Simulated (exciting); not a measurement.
# Mg3ZnO4: the Mg K edge from the Bethe–Salpeter equation, part 2 of 3

Wanted: the near-edge spectrum and the bound core excitons at the Mg K edge of Mg3ZnO4.

exciting sodium; X-ray absorption, core-level Bethe-Salpeter equation, exchange and statically screened direct term, Tamm-Dancoff, all-electron LAPW+lo LDA.

So far. Step 3 (A richer basis for the empty states): Against the first ground state the total energy moves by -10 meV an atom and the gap by -0.02 eV.

## (4) Screening, kernels and BSE for Mg atom 2

The absorber has 6 O at 2.14 Å (octahedral, site symmetry 4/mmm).

input.xml

```
<input>
  <title>Mg3ZnO4</title>
  <structure speciespath="." autormt="false" epslat="1.0e-5">
    <crystal>
      <basevect>8.0881747381 0.0000000000 0.0000000000</basevect>
      <basevect>0.0000000000 8.0881747381 0.0000000000</basevect>
      <basevect>0.0000000000 0.0000000000 8.0881747381</basevect>
    </crystal>
    <species speciesfile="Zn.xml" rmt="2.240">
      <atom coord="0.0000000000 0.0000000000 0.0000000000"/>
    </species>
    <species speciesfile="Mg.xml" rmt="2.240">
      <atom coord="0.5000000000 0.5000000000 0.0000000000"/>
      <atom coord="0.5000000000 0.0000000000 0.5000000000"/>
      <atom coord="0.0000000000 0.5000000000 0.5000000000"/>
    </species>
    <species speciesfile="O.xml" rmt="1.683">
      <atom coord="0.0000000000 0.5000000000 0.0000000000"/>
      <atom coord="0.0000000000 0.0000000000 0.5000000000"/>
      <atom coord="0.5000000000 0.5000000000 0.5000000000"/>
      <atom coord="0.5000000000 0.0000000000 0.0000000000"/>
    </species>
  </structure>
  <groundstate do="skip" xctype="LDA_PW" ngridk="3 3 3" rgkmax="6.5" gmaxvr="14" nempty="8" swidth="0.001" maxscl="100" epsengy="1e-5"/>
  <xs xstype="BSE" ngridk="4 4 4" ngridq="4 4 4" vkloff="0.097 0.273 0.493" rgkmax="6.5" nempty="32" gqmax="3" lmaxapwwf="5" lmaxemat="2" broad="0.01654" tevout="true">
    <energywindow intv="45.444 47.060" points="440"/>
    <screening screentype="full" nempty="55"/>
    <BSE xas="true" xasspecies="2" xasatom="1" xasedge="K" bsetype="singlet" nstlxas="1 28"/>
    <qpointset>
      <qpoint>0 0 0</qpoint>
    </qpointset>
    <plan>
      <doonly task="xsgeneigvec"/>
      <doonly task="writepmatxs"/>
      <doonly task="scrgeneigvec"/>
      <doonly task="scrwritepmat"/>
      <doonly task="screen"/>
      <doonly task="scrcoulint"/>
      <doonly task="exccoulint"/>
    </plan>
  </xs>
</input>
```

input.xml for the last start (plan only)

```
  <plan>
    <doonly task="bse"/>
  </plan>
```

Command:

```sh
$ OMP_NUM_THREADS=1 mpirun -n 4 exciting
$ OMP_NUM_THREADS=4 exciting
```

Numbers of over 12 decimals in the logs are rounded to 6 here.

What it wrote:

```text
| EXCITING SODIUM started for task xsgeneigvec ( 301)                          =
One-shot GS runs for BSE calculations
One-shot GS runs for k+qmt/2 grids
Info(xsgeneigvec): Generating eigenvectors for Q-point      1
Info(xsgeneigvec): Generation of eigenvectors finished
| EXCITING SODIUM started for task writepmatxs ( 320)                          =
Info(writepmatxs): Momentum matrix elements finished
| EXCITING SODIUM started for task scrgeneigvec ( 401)                         =
One-shot GS runs for BSE calculations
One-shot GS runs for k+qmt/2 grids
Info(xsgeneigvec): Generating eigenvectors for Q-point      1
Using screening GS parameters.
Info(xsgeneigvec): Generation of eigenvectors finished
| EXCITING SODIUM started for task scrwritepmat ( 420)                         =
Info(writepmatxs): Momentum matrix elements finished
Info(scrwritepmat): Momentum matrix elements for screening finished
| EXCITING SODIUM started for task screen ( 430)                               =
Info(screenlauncher): Calculating screening for unshifted q-grid.
Info(screenlauncher): Number of q points:      10
Info(screenlauncher): lowest (partially)  unoccupied state:     37
Info(screenlauncher): highest (partially) occupied state  :     36
Info(screenlauncher): number of occupied states considered:   36
Info(screenlauncher): number of unoccupied states considered:   56
Info(screenlauncher): Starting loop over q-points
Info(screenlauncher): Screening for unshifted q-grid finished
Info(screenlauncher): Screening finished
| EXCITING SODIUM started for task scrcoulint ( 440)                           =
Info(scrcoulintlauncher): Setting up screened Coulomb interaction matrix W.
Info(scrcoulintlauncher): Using momentum transfer vectors from list :   1 to  1
Info(scrcoulintlauncher): Calculating screened Coulomb interaction matrix W
Info(scrcoulintlauncher): Momentum transfer list index: iqmt=  1
Info(scrcoulintlauncher): Momentum transfer: vqmtl=   0.000   0.000   0.000
Info(scrcoulintlauncher): Calculating RR block of W
Info(scrcoulint): Inspecting occupations...
Info(setranges_modxs): Number of non-reduced k-points:       64
Info(setranges_modxs): Number of states considered:       69
Info(setranges_modxs): Number of (partially) occupied states:        2
Info(setranges_modxs): Highest (partially) occupied states:       36
Info(setranges_modxs): Number of (partially) unoccupied states:       33
Info(setranges_modxs): Lowest (partially) unoccupied states:       37
Info(scrcoulint): Selecting transitions...
Info(select_transitions): Inspecting transitions in the  band interval:
  lowest occupied state:   1
  highest occupied state:   2
  lowest unoccupied state:  37
  highest unoccupied state:  64
  Opening gap with a scissor of:      0.000/H      0.000/eV
Info(select_transitions): Number of participating transitions:    3584
Info(scrcoulint): Size of file SCCLI will be about     0.097198 GB
Info(scrcoulint): Using q-grid
Info(scrcoulint): Number of reduced q-points:     10
Info(scrcoulint): Number of non-reduced q-points:     64
Info(scrcoulint): Calculating W(G1,G2,qr) fourier coefficients
Info(scrcoulint): Calculating W matrix elements
Info(scrcoulintlauncher): Screened coulomb interaction finished for iqmt=   1
| EXCITING SODIUM started for task exccoulint ( 441)                           =
Info(exccoulintlauncher): Setting up exchange interaction matrix V.
Info(exccoulintlauncher): Using momentum transfer vectors from list :   1 to  1
Info(exccoulintlauncher):Calculating exchange interaction matrix V
Info(exccoulintlauncher): Momentum transfer list index: iqmt=  1
Info(exccoulintlauncher): Momentum transfer: vqmtl=   0.000   0.000   0.000
Info(exccoulintlauncher): Calculating RR block of V
Info(exccoulint): Inspecting occupations...
Info(setranges_modxs): Number of non-reduced k-points:       64
Info(setranges_modxs): Number of states considered:       69
Info(setranges_modxs): Number of (partially) occupied states:        2
Info(setranges_modxs): Highest (partially) occupied states:       36
Info(setranges_modxs): Number of (partially) unoccupied states:       33
Info(setranges_modxs): Lowest (partially) unoccupied states:       37
Info(exccoulint): Selecting transitions...
Info(select_transitions): Inspecting transitions in the  band interval:
  lowest occupied state:   1
  highest occupied state:   2
  lowest unoccupied state:  37
  highest unoccupied state:  64
  Opening gap with a scissor of:      0.000/H      0.000/eV
Info(select_transitions): Number of participating transitions:    3584
Info(exccoulint): Size of file EXCLI will be about     0.097198 GB
Info(exccoulint): Generating plane wave matrix elements for momentum transfer iqmt=   1
  Timing (in seconds)	   :     931.717
Info(exccoulint): Generating V matrix elements
Info(exccoulint): Zeroing Coulomb potential at G+qmt index:  1
Info(exccoulintlauncher): Exchange interaction finished for iqmt=   1
| EXCITING SODIUM started for task bse ( 445)                                  =
Info(bselauncher): Init time:    1.534181
Info(bselauncher): Setting up and diagonalizing BSE Hamiltonian.
Info(bselauncher): Using momentum transfer vectors from list :   1 to  1
Info(bselauncher): Distributing qmt-points over   1 processes.
Info(bselauncher): BSE type: singlet
Info(bselauncher): Momentum transfer list index: iqmt=  1
Info(bselauncher): Momentum transfer: vqmtl=   0.000   0.000   0.000
Info(bse): Inspecting occupations...
Info(setranges_modxs): Number of non-reduced k-points:       64
Info(setranges_modxs): Number of states considered:       69
Info(setranges_modxs): Number of (partially) occupied states:        2
Info(setranges_modxs): Highest (partially) occupied states:       36
Info(setranges_modxs): Number of (partially) unoccupied states:       33
Info(setranges_modxs): Lowest (partially) unoccupied states:       37
Info(select_transitions): Inspecting transitions in the  band interval:
  lowest occupied state:   1
  highest occupied state:   2
  lowest unoccupied state:  37
  highest unoccupied state:  64
  Opening gap with a scissor of:      0.000/H      0.000/eV
Info(select_transitions): Number of participating transitions:    3584
Info(bse): Selecting transitions...
Info(bse):bsegap (eV):  1249.131453
Info(bse): Assembling BSE matrix
  RR/RA blocks of global BSE-Hamiltonian:
  Size of the Hamiltonian:    3584
  Number of k-points:      64
  Distributing matrix to   1 processes
  Local matrix shape   3584 x  3584
Info(bse): max local RAM needed for BSE matrices ~     0.191406 GB
Info(setup_bse_block): Setting up RR part of hamiltonian
Info(setup_bse_block): Singlet spin state
Info(bse): Diagonalizing RR Hamiltonian (TDA)
Info(bse): Invoking Lapack routine ZHEEVR
      3584 eigen solutions found in the interval:
         i1=       1 i2=    3584
Info(bse): Writing excition energies and oscillator strengths to text file.
Info(makespectrum_dist): Making spectrum using formula for coupling with time reversed AR basis.
Info(makespectrum_dist): Using formalism for vanishing momentum transfer.
Info(writederived): Writing quantities derived from the macroscopic dielectric function.
Info(bselauncher): Spectrum finished for iqmt=  1
Info(bselauncher): All done for BSE type singlet
```

Run time: 48 min. Hardware: 4 MPI ranks of Intel Xeon at 2.50GHz (Skylake/Cascade Lake), shared host.

Wall time by task: xsgeneigvec 29 s, writepmatxs 28 s, scrgeneigvec 28 s, scrwritepmat 18 s, screen 12 min, scrcoulint 18 min, exccoulint 16 min, bse 64 s.

The Mg K spectrum of Mg atom 2 (energy from the Kohn–Sham onset, core level to the lowest empty state found on the meshes used, 1248.58 eV; the ground-state mesh sets it, and the shifted mesh has its lowest transition 0.55 eV above it; Im ε scaled to the maximum of the singlet run; cut below the end of the band set):

```csv
E (eV),Im ε
-1.5,0.03
-1.0,0.03
-0.5,0.04
0.0,0.05
0.5,0.08
1.0,0.12
1.5,0.18
2.0,0.32
2.5,0.55
3.0,0.83
3.5,0.85
4.0,0.66
4.5,0.63
5.0,0.68
5.5,0.73
6.0,0.71
6.5,0.73
7.0,0.88
7.5,0.88
8.0,0.72
8.5,0.71
9.0,0.75
9.5,0.90
10.0,0.98
10.5,0.97
11.0,0.83
11.5,0.54
12.0,0.36
12.5,0.28
13.0,0.23
13.5,0.19
14.0,0.17
14.5,0.17
15.0,0.17
15.5,0.15
16.0,0.15
16.5,0.16
17.0,0.18
```

Maxima (height): 3.3 eV (0.92), 5.5 eV (0.73), 7.2 eV (0.92) and 10.3 eV (1.00).

The Hamiltonian has 3584 rows. The lowest groups of eigenvalues and the brightest ones, on the scale above (the program counts from the shifted mesh's onset, 0.55 eV higher). Core spinors bring spin-forbidden partners, so dark means forbidden by spin or by symmetry, and the shifted mesh splits states that symmetry would keep together:

```csv
energy (eV),states within 10 meV,relative strength
-0.160,2,4.2e-4
0.069,2,0.0027
0.458,2,0.0072
0.657,2,0.0027
0.822,2,0.014
1.030,2,0.0033
2.232,2,0.15
3.227,2,0.33
3.248,4,1.00
7.238,4,0.28
10.017,1,0.26
10.430,2,0.21
10.463,2,0.22
11.069,4,0.57
```

## (5) Independent particles

input.xml, as its differences from that of step 4:

```diff
@@ -27,3 +27,3 @@
     <screening screentype="full" nempty="55"/>
-    <BSE xas="true" xasspecies="2" xasatom="1" xasedge="K" bsetype="singlet" nstlxas="1 28"/>
+    <BSE xas="true" xasspecies="2" xasatom="1" xasedge="K" bsetype="IP" nstlxas="1 28"/>
     <qpointset>
@@ -32,9 +32,3 @@
     <plan>
-      <doonly task="xsgeneigvec"/>
-      <doonly task="writepmatxs"/>
-      <doonly task="scrgeneigvec"/>
-      <doonly task="scrwritepmat"/>
-      <doonly task="screen"/>
-      <doonly task="scrcoulint"/>
-      <doonly task="exccoulint"/>
+      <doonly task="bse"/>
     </plan>
```

Command:

```sh
$ OMP_NUM_THREADS=4 exciting
```

What it wrote:

```text
| EXCITING SODIUM started for task bse ( 445)                                  =
Info(bselauncher): Init time:    1.410970
Info(bselauncher): Setting up and diagonalizing BSE Hamiltonian.
Info(bselauncher): Using momentum transfer vectors from list :   1 to  1
Info(bselauncher): Distributing qmt-points over   1 processes.
Info(bselauncher): BSE type: IP
Info(bselauncher): Momentum transfer list index: iqmt=  1
Info(bselauncher): Momentum transfer: vqmtl=   0.000   0.000   0.000
Info(bse): Inspecting occupations...
Info(setranges_modxs): Number of non-reduced k-points:       64
[...]
highest unoccupied state:  64
  Opening gap with a scissor of:      0.000/H      0.000/eV
Info(select_transitions): Number of participating transitions:    3584
Info(bse): Selecting transitions...
Info(bse):bsegap (eV):  1249.131453
Info(bse): IP requested, nothing much to do
Info(bse): Writing excition energies and oscillator strengths to text file.
Info(makespectrum_dist): Making spectrum using formula for coupling with time reversed AR basis.
Info(makespectrum_dist): Using formalism for vanishing momentum transfer.
Info(writederived): Writing quantities derived from the macroscopic dielectric function.
Info(bselauncher): Spectrum finished for iqmt=  1
Info(bselauncher): All done for BSE type IP
```

The job ended after 3 s (4 threads).

Maxima (height): 9.1 eV (0.50) and 13.3 eV (1.52). Against the singlet run the r.m.s. difference is 97 %. Moving the earlier curve by +5.6 eV leaves 47 %. The highest maximum lies at 13.3 eV (1.52), against 10.3 eV (1.00).

## (6) Exchange alone

input.xml, as its differences from that of step 5:

```diff
@@ -27,3 +27,3 @@
     <screening screentype="full" nempty="55"/>
-    <BSE xas="true" xasspecies="2" xasatom="1" xasedge="K" bsetype="IP" nstlxas="1 28"/>
+    <BSE xas="true" xasspecies="2" xasatom="1" xasedge="K" bsetype="RPA" nstlxas="1 28"/>
     <qpointset>
```

Command:

```sh
$ OMP_NUM_THREADS=4 exciting
```

What it wrote:

```text
| EXCITING SODIUM started for task bse ( 445)                                  =
Info(bselauncher): Init time:    1.322240
Info(bselauncher): Setting up and diagonalizing BSE Hamiltonian.
Info(bselauncher): Using momentum transfer vectors from list :   1 to  1
Info(bselauncher): Distributing qmt-points over   1 processes.
Info(bselauncher): BSE type: RPA
Info(bselauncher): Momentum transfer list index: iqmt=  1
Info(bselauncher): Momentum transfer: vqmtl=   0.000   0.000   0.000
Info(bse): Inspecting occupations...
Info(setranges_modxs): Number of non-reduced k-points:       64
[...]
Info(setup_bse_block): Setting up RR part of hamiltonian
Info(setup_bse_block): Using RPA approximation
Info(bse): Diagonalizing RR Hamiltonian (TDA)
Info(bse): Invoking Lapack routine ZHEEVR
      3584 eigen solutions found in the interval:
         i1=       1 i2=    3584
Info(bse): Writing excition energies and oscillator strengths to text file.
Info(makespectrum_dist): Making spectrum using formula for coupling with time reversed AR basis.
Info(makespectrum_dist): Using formalism for vanishing momentum transfer.
Info(writederived): Writing quantities derived from the macroscopic dielectric function.
Info(bselauncher): Spectrum finished for iqmt=  1
Info(bselauncher): All done for BSE type RPA
```

The job ended after 66 s (4 threads).

Maxima (height): 9.1 eV (0.50) and 13.3 eV (1.52). The spectrum is that of the independent-particle run within 1 %.

## (7) Direct term alone

input.xml, as its differences from that of step 6:

```diff
@@ -27,3 +27,3 @@
     <screening screentype="full" nempty="55"/>
-    <BSE xas="true" xasspecies="2" xasatom="1" xasedge="K" bsetype="RPA" nstlxas="1 28"/>
+    <BSE xas="true" xasspecies="2" xasatom="1" xasedge="K" bsetype="triplet" nstlxas="1 28"/>
     <qpointset>
```

Command:

```sh
$ OMP_NUM_THREADS=4 exciting
```

What it wrote:

```text
| EXCITING SODIUM started for task bse ( 445)                                  =
Info(bselauncher): Init time:    1.533463
Info(bselauncher): Setting up and diagonalizing BSE Hamiltonian.
Info(bselauncher): Using momentum transfer vectors from list :   1 to  1
Info(bselauncher): Distributing qmt-points over   1 processes.
Info(bselauncher): BSE type: triplet
Info(bselauncher): Momentum transfer list index: iqmt=  1
Info(bselauncher): Momentum transfer: vqmtl=   0.000   0.000   0.000
Info(bse): Inspecting occupations...
[...]
Info(setup_bse_block): Setting up RR part of hamiltonian
Info(setup_bse_block): Triplet spin state
Info(bse): Diagonalizing RR Hamiltonian (TDA)
Info(bse): Invoking Lapack routine ZHEEVR
      3584 eigen solutions found in the interval:
         i1=       1 i2=    3584
Info(bse): Writing excition energies and oscillator strengths to text file.
Info(makespectrum_dist): Making spectrum using formula for coupling with time reversed AR basis.
Info(makespectrum_dist): Using formalism for vanishing momentum transfer.
Info(writederived): Writing quantities derived from the macroscopic dielectric function.
Info(bselauncher): Spectrum finished for iqmt=  1
Info(bselauncher): All done for BSE type triplet
```

Run time: 69 s. Hardware: 4 threads.

Maxima (height): 3.3 eV (0.92), 5.5 eV (0.74), 7.2 eV (0.92) and 10.2 eV (1.00). The spectrum is that of the singlet run within 1 %.

## (8) Broadening

Changed against the first singlet run: half width (eV) from 0.45 to 1.35.

input.xml, as its differences from that of step 7:

```diff
@@ -24,6 +24,6 @@
   <groundstate do="skip" xctype="LDA_PW" ngridk="3 3 3" rgkmax="6.5" gmaxvr="14" nempty="8" swidth="0.001" maxscl="100" epsengy="1e-5"/>
-  <xs xstype="BSE" ngridk="4 4 4" ngridq="4 4 4" vkloff="0.097 0.273 0.493" rgkmax="6.5" nempty="32" gqmax="3" lmaxapwwf="5" lmaxemat="2" broad="0.01654" tevout="true">
+  <xs xstype="BSE" ngridk="4 4 4" ngridq="4 4 4" vkloff="0.097 0.273 0.493" rgkmax="6.5" nempty="32" gqmax="3" lmaxapwwf="5" lmaxemat="2" broad="0.04961" tevout="true">
     <energywindow intv="45.444 47.060" points="440"/>
     <screening screentype="full" nempty="55"/>
-    <BSE xas="true" xasspecies="2" xasatom="1" xasedge="K" bsetype="triplet" nstlxas="1 28"/>
+    <BSE xas="true" xasspecies="2" xasatom="1" xasedge="K" bsetype="singlet" nstlxas="1 28"/>
     <qpointset>
```

Command:

```sh
$ OMP_NUM_THREADS=4 exciting
```

What it wrote:

```text
| EXCITING SODIUM started for task bse ( 445)                                  =
Info(bselauncher): Init time:    1.530046
Info(bselauncher): Setting up and diagonalizing BSE Hamiltonian.
Info(bselauncher): Using momentum transfer vectors from list :   1 to  1
Info(bselauncher): Distributing qmt-points over   1 processes.
Info(bselauncher): BSE type: singlet
Info(bselauncher): Momentum transfer list index: iqmt=  1
Info(bselauncher): Momentum transfer: vqmtl=   0.000   0.000   0.000
Info(bse): Inspecting occupations...
[...]
Info(setup_bse_block): Setting up RR part of hamiltonian
Info(setup_bse_block): Singlet spin state
Info(bse): Diagonalizing RR Hamiltonian (TDA)
Info(bse): Invoking Lapack routine ZHEEVR
      3584 eigen solutions found in the interval:
         i1=       1 i2=    3584
Info(bse): Writing excition energies and oscillator strengths to text file.
Info(makespectrum_dist): Making spectrum using formula for coupling with time reversed AR basis.
Info(makespectrum_dist): Using formalism for vanishing momentum transfer.
Info(writederived): Writing quantities derived from the macroscopic dielectric function.
Info(bselauncher): Spectrum finished for iqmt=  1
Info(bselauncher): All done for BSE type singlet
```

It took 66 s on 4 threads.

The spectrum differs from the singlet run by 21 % r.m.s. The highest maximum lies at 9.8 eV (0.73), against 10.3 eV (1.00). Only the width of each line changes; the area stays. A table step wider than the lines misses their tops.

```csv
E (eV),first run,this run
-7.0,0.01,0.02
-6.0,0.01,0.03
-5.0,0.01,0.03
-4.0,0.01,0.04
-3.0,0.02,0.05
-2.0,0.02,0.06
-1.0,0.03,0.09
0.0,0.05,0.13
1.0,0.12,0.21
2.0,0.32,0.37
3.0,0.83,0.55
4.0,0.66,0.61
5.0,0.68,0.63
6.0,0.71,0.66
7.0,0.88,0.71
8.0,0.72,0.70
9.0,0.75,0.71
10.0,0.98,0.73
11.0,0.83,0.62
12.0,0.36,0.44
13.0,0.23,0.31
14.0,0.17,0.24
15.0,0.17,0.20
16.0,0.15,0.19
17.0,0.18,0.18
```

(Part 2 of 3 ends here.)

[Banner, clock and machine lines of the logs are left out without a mark of their own.]

[Logs are printed without paths, hosts, clocks, repeated set-up lines and the standing remarks that a program may print on its own settings, such as how far it seeks lower states.]

[Hosts, paths, dates, database ids (printed as entryN), source tags and the programs' standing remarks are cut or masked in the printed files.]
